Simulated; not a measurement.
## Rb2PtC2 (P-3m1):V_C, thermodynamic levels from a 40-atom cell

Charge states of V_C in Rb2PtC2 (P-3m1), set against the band edges. Model: a cell of 40 host atoms with 1 C taken out.

Method: place-levels on LDA runs: charge-transition levels and formation energies with image-charge correction and potential alignment at the atomic sites.

### Step 1. Set-up

The cell holds 39 atoms: 16 Rb, 8 Pt and 15 C. Cell: a = 10.428 Å, b = 10.428 Å, c = 10.328 Å, α = 90.0°, β = 90.0°, γ = 120.0°. It derives from Rb2PtC2 (space group P-3m1). Nearest the centre at fractional (0.500, 0.500, 0.689): C39 at 1.27 Å, Pt38 at 1.95 Å, Rb26 at 3.05 Å, Rb36 at 3.05 Å, Rb6 at 3.05 Å, Pt33 at 3.21 Å, Rb17 at 3.50 Å, Rb37 at 3.50 Å.

Coordinates:

```xyz
39
Lattice="10.4279 0.0000 0.0000 -5.2139 9.0308 0.0000 0.0000 0.0000 10.3276" Properties=species:S:1:pos:R:3 pbc="T T T"
Rb    0.0000    3.0103    1.4300
Rb    2.6070    1.5051    3.7338
Pt    0.0000    0.0000    0.0000
C     0.0000    0.0000    3.2145
C     0.0000    0.0000    1.9493
Rb    0.0000    3.0103    6.5938
Rb    2.6070    1.5051    8.8976
Pt    0.0000    0.0000    5.1638
C     0.0000    0.0000    8.3783
C     0.0000    0.0000    7.1131
Rb   -2.6070    7.5257    1.4300
Rb    0.0000    6.0205    3.7338
Pt   -2.6070    4.5154    0.0000
C    -2.6070    4.5154    3.2145
C    -2.6070    4.5154    1.9493
Rb   -2.6070    7.5257    6.5938
Rb    0.0000    6.0205    8.8976
Pt   -2.6070    4.5154    5.1638
C    -2.6070    4.5154    8.3783
C    -2.6070    4.5154    7.1131
Rb    5.2139    3.0103    1.4300
Rb    7.8209    1.5051    3.7338
Pt    5.2139    0.0000    0.0000
C     5.2139    0.0000    3.2145
C     5.2139    0.0000    1.9493
Rb    5.2139    3.0103    6.5938
Rb    7.8209    1.5051    8.8976
Pt    5.2139    0.0000    5.1638
C     5.2139    0.0000    8.3783
C     5.2139    0.0000    7.1131
Rb    2.6070    7.5257    1.4300
Rb    5.2139    6.0205    3.7338
Pt    2.6070    4.5154    0.0000
C     2.6070    4.5154    3.2145
C     2.6070    4.5154    1.9493
Rb    2.6070    7.5257    6.5938
Rb    5.2139    6.0205    8.8976
Pt    2.6070    4.5154    5.1638
C     2.6070    4.5154    8.3783
```

Known beforehand: the electronic dielectric constant, (3.67, 3.67, 15.05), and the static one, (5.92, 5.92, 24.64), computed on the host (DFPT, LDA).

The cell's shortest repeat is 10.3 Å.

### Step 2. What was run first

Levels follow from differences of total energies between charge states, each relaxed by itself.

Random displacements of about 0.05 Å break the site symmetry at the start, so that the relaxation can reach a distorted minimum if there is one. Forces are taken at one point at (¼, ¼, ¼). The cell holds 1 electron fewer than the neutral one, with a uniform background that keeps it neutral on the whole. The electron count is odd, so at least one spin is unpaired; this run locks the moment at 1 μB.

One state's input; the others differ in charge, spin, start and seed, and in occupations where the table says so.

File qp1_M1.relax_smeared/input.yaml:

```yaml
crystal:
  lattice:
    - [5.2139449, 3.0e-08, 0.0]
    - [-2.60697247, 4.51540872, 0.0]
    - [0.0, 0.0, 5.16378908]
  atoms:
    - { symbol: Rb, position: [0.33333333, 0.66666667, 0.27692564] }
    - { symbol: Rb, position: [0.66666667, 0.33333333, 0.72307436] }
    - { symbol: Pt, position: [0.0, 0.0, 0.0] }
    - { symbol: C, position: [0.0, 0.0, 0.62250056] }
    - { symbol: C, position: [0.0, 0.0, 0.37749944] }
  supercell: [2, 2, 2]
  defects: [{ vacancy: 39 }]
total_charge: 1
basis:
  ecutwfc: 420
  xc_grid: 2
hamiltonian:
  xc: lda
kpoints:
  mp_grid: { grid: [1, 1, 1], shift: [0.25, 0.25, 0.25] }
magnetization:
  spin_polarized: true
  initial_magnetization: 1
  spin_locking: { lock_magnetization: hard }
scf:
  occupations: { method: fermi_dirac, width: 0.01 }
  max_iter: 100
output:
  forces: true
  charged_corrections: { epsilon: [3.67, 3.67, 15.05], static_epsilon: [5.92, 5.92, 24.64] }
relax:
  f_tol: 0.02
  max_steps: 80
  random_displacement: { amplitude: 0.05, seed: 9880 }
checkpoint:
  write: "../qp1_M1.relax_smeared.run"
  compress: false
  write_wavefunctions: true
  write_every: 100000
```

On the command line:

```sh
$ dft run input.yaml --threads 4 --pin off --max-ram 6594MiB --backend cpu --events-out ev --progress --plain --runs-dir out
```

The run of this state that the levels use, under LDA:

File qp1_M1.point/input.yaml:

```yaml
crystal:
  checkpoint: "../qp1_M1.relax_smeared.run"
  host: checkpoint
total_charge: 1
basis:
  ecutwfc: 420
  xc_grid: 2
hamiltonian:
  xc: lda
kpoints:
  mp_grid: { grid: [1, 1, 1], shift: [0.25, 0.25, 0.25] }
magnetization:
  spin_polarized: true
  initial_magnetization: 1
  spin_locking: { lock_magnetization: hard }
scf:
  occupations: { method: fermi_dirac, width: 0.01 }
  max_iter: 100
output:
  forces: true
  eigenvalues: true
  charged_corrections:
    epsilon: [3.67, 3.67, 15.05]
    static_epsilon: [5.92, 5.92, 24.64]
    defect_position: [0.5, 0.5, 0.688972]
  eigenstates: { localisation: true }
  populations: true
  efg: {}
checkpoint:
  write: "../qp1_M1.point.run"
  compress: false
  write_wavefunctions: false
  write_every: 100000
```

Relaxations under LDA at one point at (¼, ¼, ¼); times on 4 threads of Arm Neoverse V2, shared host:

```csv
charge,moment (μB),occupations,outcome,steps,largest displacement against the far atoms (Å),time
0,0,fixed,converged,6,0.21,1.8 min
+1,1,fixed,not converged,3,-,3.2 min
+1,1,fermi-dirac,converged,7,0.13,4.3 min
+2,0,fixed,converged,7,0.12,74 s
+3,1,fixed,converged,7,0.14,3.8 min
```

Single points under LDA at one point at (¼, ¼, ¼); times on 4 threads of Arm Neoverse V2, shared host:

```csv
charge,moment (μB),occupations,outcome,time
0,0,fermi-dirac,converged,19 s
+1,1,fermi-dirac,converged,74 s
+2,0,fermi-dirac,converged,20 s
+3,1,fermi-dirac,converged,73 s
```

Distances (Å) from the ideal centre to the nearest atoms after relaxation with LDA:

```csv
charge,moment (μB),1.,2.,3.,4.,5.,6.
0,0,C 1.13,Pt 2.01,Rb 2.94,Rb 2.95,Rb 2.96,Pt 3.02
+1,1,C 1.25,Pt 2.00,Rb 3.02,Rb 3.03,Rb 3.03,Pt 3.09
+2,0,C 1.39,Pt 1.96,Rb 3.07,Rb 3.08,Rb 3.08,Pt 3.19
+3,1,C 1.41,Pt 1.96,Rb 3.06,Rb 3.07,Rb 3.07,Pt 3.20
```

### Step 3. Levels against the band edges, LDA

A charged cell interacts with its images and the background, and its potential has another zero than the host's. place-levels removes the first by a point-charge model, screened by the static dielectric constant since the ions have relaxed around the charge, and the second by comparing potentials at atoms far from the defect.

The host is a run of the defect-free crystal in the same cutoffs, grids and k-points, so that basis and sampling errors cancel in part in the differences. The host is run in a cell of 5 atoms on a matching mesh. Its band edges are searched through the zone by a band path, so the gap is smaller than, or equal to, that on the mesh. Chemical potentials are energies per atom of C (diamond), run with the same functional and cutoff. Carbon is taken as diamond, which semilocal functionals can put about 0.1 eV an atom over graphite.

File levels.point.yaml:

```yaml
host:
  run: host.point.run
states: [q0.point.run, qp1_M1.point.run, qp2.point.run, qp3_M1.point.run]
geometry_from:
  q0.point.run: q0.relax.run
  qp1_M1.point.run: qp1_M1.relax_smeared.run
  qp2.point.run: qp2.relax.run
  qp3_M1.point.run: qp3_M1.relax.run
  host.point.run: host.relax.run
chemical_potentials:
  C:
    energy: -242.992617
    dataset: <sha256 of the dataset>
```

On the command line:

```sh
$ dft place-levels levels.point.yaml -- --threads 4 --pin off --max-ram 6594MiB
```

Numbers of over 12 decimals in the logs are rounded to 6 here.

The log of the run:

```text
[... repeated set-up lines and file paths are left out, and long positions are rounded to six places ...]
(+3/+2) 0.000 eV above the valence edge (-0.722 eV without the band-filling correction), 1.077 eV under the conduction edge
(+2/+1) 0.000 eV above the valence edge (-0.524 eV without the band-filling correction), 1.077 eV under the conduction edge
(+1/0) 0.292 eV above the valence edge, 0.785 eV under the conduction edge
formation energy of charge +3: +4.294 eV with the Fermi level at the valence edge
formation energy of charge +2: +4.294 eV with the Fermi level at the valence edge
formation energy of charge +1: +4.294 eV with the Fermi level at the valence edge
formation energy of charge 0: +4.586 eV with the Fermi level at the valence edge
  edges by lda, gap 1.077 eV; the host is sampled to repeats of 14.68 Å
  the defect's cells are sampled to repeats of 14.68 Å, like sampling
  charge +3: -152351.6469 eV with its correction of +0.587 eV, at epsilon [5.92, 5.92, 24.64], aligned at sites: -0.3598 eV, mean over 26 atomic sites at or beyond 5.16 Å from the host's site at [0.5000, 0.5000, 0.6886] by the defect at [0.5000, 0.5000, [...]
  states[3] (qp3_M1.point.run): levels filled in part (TS 0.017 eV): its energy is of no whole electron's
  charge +2: -152345.9354 eV with its correction of +0.290 eV, at epsilon [5.92, 5.92, 24.64], aligned at sites: -0.2256 eV, mean over 26 atomic sites at or beyond 5.16 Å from the host's site at [0.5000, 0.5000, 0.6886] by the defect at [0.5000, 0.5000, [...]
  states[2] (qp2.point.run): levels filled in part (TS 0.003 eV): its energy is of no whole electron's
  charge +1: -152340.0255 eV with its correction of +0.055 eV, at epsilon [5.92, 5.92, 24.64], aligned at sites: -0.1305 eV, mean over 26 atomic sites at or beyond 5.16 Å from the host's site at [0.5000, 0.5000, 0.6886] by the defect at [0.5000, 0.5000, [...]
  states[1] (qp1_M1.point.run): levels filled in part (TS 0.013 eV): its energy is of no whole electron's
  charge 0: +0.000 eV for its dipole among its images, +0.000 omitted
  states[0] (q0.point.run): levels filled in part (TS 0.028 eV): its energy is of no whole electron's
  of states[3] (qp3_M1.point.run): how wide its charge is, is not read beside other atoms or cores, and a band state would take no correction. [...]
  of states[2] (qp2.point.run): how wide its charge is, is not read beside other atoms or cores, and a band state would take no correction. [...]
  of states[1] (qp1_M1.point.run): how wide its charge is, is not read beside other atoms or cores, and a band state would take no correction. [...]
  of states[0] (q0.point.run): its displacements don't fall off away from the defect: farther atoms stand 0.033 Å off the host's places. [...]
```

Run time: 0.19 s. Hardware: 4 threads of Arm Neoverse V2, shared host.

Under LDA the gap is 1.08 eV, (+3/+2) 0.00 (with band filling), (+2/+1) 0.00 (with band filling), (+1/0) 0.29 eV.

Levels between the charges placed, in eV above the valence top:

```csv
,gap (eV),(+3/+2),(+2/+1),(+1/0)
LDA,1.08,0.00,0.00,0.29
```

Corrections by state:

```csv
charge,moment (μB),image terms and alignment (eV),band filling (eV),ε used,"over the lowest of its charge, as the program ranks them, band filling apart (eV)"
+3,1.0,0.587,-1.246,"principal values (5.92, 5.92, 24.64)",0.000
+2,0.0,0.290,-0.524,"principal values (5.92, 5.92, 24.64)",0.000
+1,1.0,0.055,-,"principal values (5.92, 5.92, 24.64)",0.000
0,0.0,0.000,-,-,0.000
```

From the program's caveats on the states, each cut to its opening words:

- charge +3 (1 μB), +2, +1 (1 μB): how wide its charge is, is not read beside other atoms or cores, and a band state would take no correction
- charge +3 (1 μB): a band-filling correction moves a carrier to the host's band edge, which changes its energy by -1.246 eV
- charge +3 (1 μB): flagged: seeded moment not kept
- charge +2: a band-filling correction moves a carrier to the host's band edge, which changes its energy by -0.524 eV
- charge +2: the far atoms show a dipole or second moment of the defect's charge, for which the correction takes or leaves out 0.094 eV: further moments aren't read, and [...]
- charge +1 (1 μB): its alignment with the host at atomic sites is doubtful: the mean over the far sites moves by -0.0547 eV from their farther parts to their nearer, more than [...]
- charge +1 (1 μB): it set out from the moments of a save, which an earlier run chose
- charge 0: its displacements don't fall off away from the defect: farther atoms stand 0.033 Å off the host's places

Chemical potentials of the elements' reference phases, run alike. Formation energy by charge state (elemental references; gap 1.08 eV):

```csv
charge,at valence top (eV),at conduction bottom (eV),correction included (eV)
+3,4.29,7.53,-0.66
+2,4.29,6.45,-0.23
+1,4.29,5.37,0.05
0,4.59,4.59,0.00
```

(Fermi level (eV), lowest formation energy (eV)): (0.00, 4.29), (0.10, 4.39), (0.20, 4.49), (0.29, 4.59), (0.39, 4.59), (0.49, 4.59), (0.59, 4.59), (0.69, 4.59), (0.78, 4.59), (0.88, 4.59), (0.98, 4.59), (1.08, 4.59)

### Step 4. Levels against the band edges, PBEsol

PBEsol on the same structure is run to see how far the result rests on the functional, though not on the errors that semilocal functionals share.

qp1_M1.pbesol/input.yaml, as its differences from qp1_M1.point/input.yaml of step 2:

```diff
@@ -8,3 +8,3 @@
 hamiltonian:
-  xc: lda
+  xc: pbesol
 kpoints:
@@ -28,4 +28,10 @@
   efg: {}
+  band_densities: [{ bands: [v1, v1] }, { bands: [c1, c1] }]
+  write_density: true
+  write_potential: true
+  volumetric_format: npy
+  elf: true
 checkpoint:
-  write: "../qp1_M1.point.run"
+  read: "../qp1_M1.relax_smeared.run"
+  write: "../qp1_M1.pbesol.run"
   compress: false
```

Wall time 62 s (4 threads); peak memory 2.3 GiB; 4 min of CPU time.

File levels.pbesol.yaml:

```yaml
host:
  run: host.pbesol.run
states: [q0.pbesol.run, qp1_M1.pbesol.run, qp2.pbesol.run, qp3_M1.pbesol.run]
geometry_from:
  q0.pbesol.run: q0.relax.run
  qp1_M1.pbesol.run: qp1_M1.relax_smeared.run
  qp2.pbesol.run: qp2.relax.run
  qp3_M1.pbesol.run: qp3_M1.relax.run
  host.pbesol.run: host.relax.run
chemical_potentials:
  C:
    energy: -246.667945
    dataset: <sha256 of the dataset>
```

On the command line:

```sh
$ dft place-levels levels.pbesol.yaml -- --threads 4 --pin off --max-ram 6594MiB
```

The log of the run:

```text
[...]
(+1/0) 0.298 eV above the valence edge, 0.810 eV under the conduction edge
formation energy of charge +3: +4.166 eV with the Fermi level at the valence edge
formation energy of charge +2: +4.166 eV with the Fermi level at the valence edge
formation energy of charge +1: +4.166 eV with the Fermi level at the valence edge
formation energy of charge 0: +4.464 eV with the Fermi level at the valence edge
  edges by pbesol, gap 1.107 eV; the host is sampled to repeats of 14.68 Å
[... the lines on each state left out ...]
```

Run time: 0.19 s. Hardware: 4 threads.

Under PBEsol the gap is 1.11 eV, (+3/+2) 0.00 (with band filling), (+2/+1) 0.00 (with band filling), (+1/0) 0.30 eV; the stage before (LDA) gave a gap of 1.08 eV and levels within 0.01 eV of these.

### Step 5. A changed set-up

In this try the input is made faulty on purpose, to show what that does.

A choice is tested by changing it alone.

levels.try0.yaml is levels.point.yaml with these lines changed:

```diff
+epsilon: [3.67, 3.67, 15.05]
+static_epsilon: [3.67, 3.67, 15.05]
```

On the command line:

```sh
$ dft place-levels levels.try0.yaml -- --threads 4 --pin off --max-ram 6594MiB
```

The log of the run:

```text
[...]
(+1/0) 0.228 eV above the valence edge, 0.850 eV under the conduction edge
formation energy of charge +3: +4.358 eV with the Fermi level at the valence edge
formation energy of charge +2: +4.358 eV with the Fermi level at the valence edge
formation energy of charge +1: +4.358 eV with the Fermi level at the valence edge
formation energy of charge 0: +4.586 eV with the Fermi level at the valence edge
  edges by lda, gap 1.077 eV; the host is sampled to repeats of 14.68 Å
[... the lines on each state left out ...]
```

It took 0.2 s on 4 threads of Arm Neoverse V2, shared host.

The change: the electronic dielectric constant for relaxed ions.

Levels in eV above the valence top; the changed ones are not the defect's:

```csv
,gap (eV),(+3/+2),(+2/+1),(+1/0)
changed,1.08,0.00,0.00,0.23
as set up,1.08,0.00,0.00,0.29
```

The largest shift is 0.06 eV, band-filling terms included.

### Step 6. Cost and result

Levels between neighbouring charges, in eV above each run's own valence top:

```csv
,gap (eV),(+3/+2),(+2/+1),(+1/0),CPU time a state at this stage (restarts are quicker than cold starts)
"LDA, (¼, ¼, ¼)",1.08,0.00,0.00,0.29,3 min
"PBEsol on LDA structures, (¼, ¼, ¼)",1.11,0.00,0.00,0.30,2.9 min
```

### Step 7. Outcome

* gap of the host: 1.08 eV (LDA)
* level (plus 3/plus 2): 0.00 eV above the valence top (-0.72 eV above the valence top without the band-filling term)
* level (plus 2/plus 1): 0.00 eV above the valence top (-0.52 eV above the valence top without the band-filling term)
* level (plus 1/0): 0.29 eV above the valence top
* lowest of the charges placed, just above the valence top (0.02 eV): +1
* lowest of the charges placed, just below the conduction bottom (0.02 eV): 0
* lowest formation energy at mid-gap of the charges run, elemental references: 4.59 eV

What this shows: Of the charges placed (0, +1, +2 and +3), the lowest changes at 0.29 eV (+1/0) above the valence top, in a gap of 1.08 eV. Charges below 0 were not placed, so these runs say nothing of levels that involve them. States placed: +3 at 1 μB; +2 at 0 μB; +1 at 1 μB; 0 at 0 μB. Other spin states or structures, where not listed, weren't placed. The program finds carriers beyond a band edge of the host and adds a band-filling term at charge +2 (-0.52 eV) and +3 (-1.25 eV); steps to such a charge show no bound level, and a defect level inside a band would be read the same way. Charge 0 and +2 ran without spin polarisation alone, with filled and empty levels under 1 eV apart; a triplet, if lower, would move its levels. The program doubts the alignment of potentials for at least one state, a sign that the cell is small. What this leaves open: one k-point off the zone centre stands for the whole zone; LDA makes the gap too small and tends to spread out bound carriers; spin–orbit coupling, which can matter with heavy atoms, is left out.

[Logs are printed without paths, hosts, clocks, repeated set-up lines and the standing remarks that a program may print on its own settings, such as how far it seeks lower states.]

[Hosts, paths, dates, database ids (printed as entryN), source tags and the programs' standing remarks are cut or masked in the printed files.]

[Where a table of states has a column of steps, it counts the stored structures, which are thinned; the runs took as many ionic steps or more.]

[A defect's name tells the site on which it was built; relaxed atoms can leave that site.]

[For some hosts the program warned that the k-mesh of the response run may be too coarse for force constants and the static dielectric constant; such warnings are not shown here.]
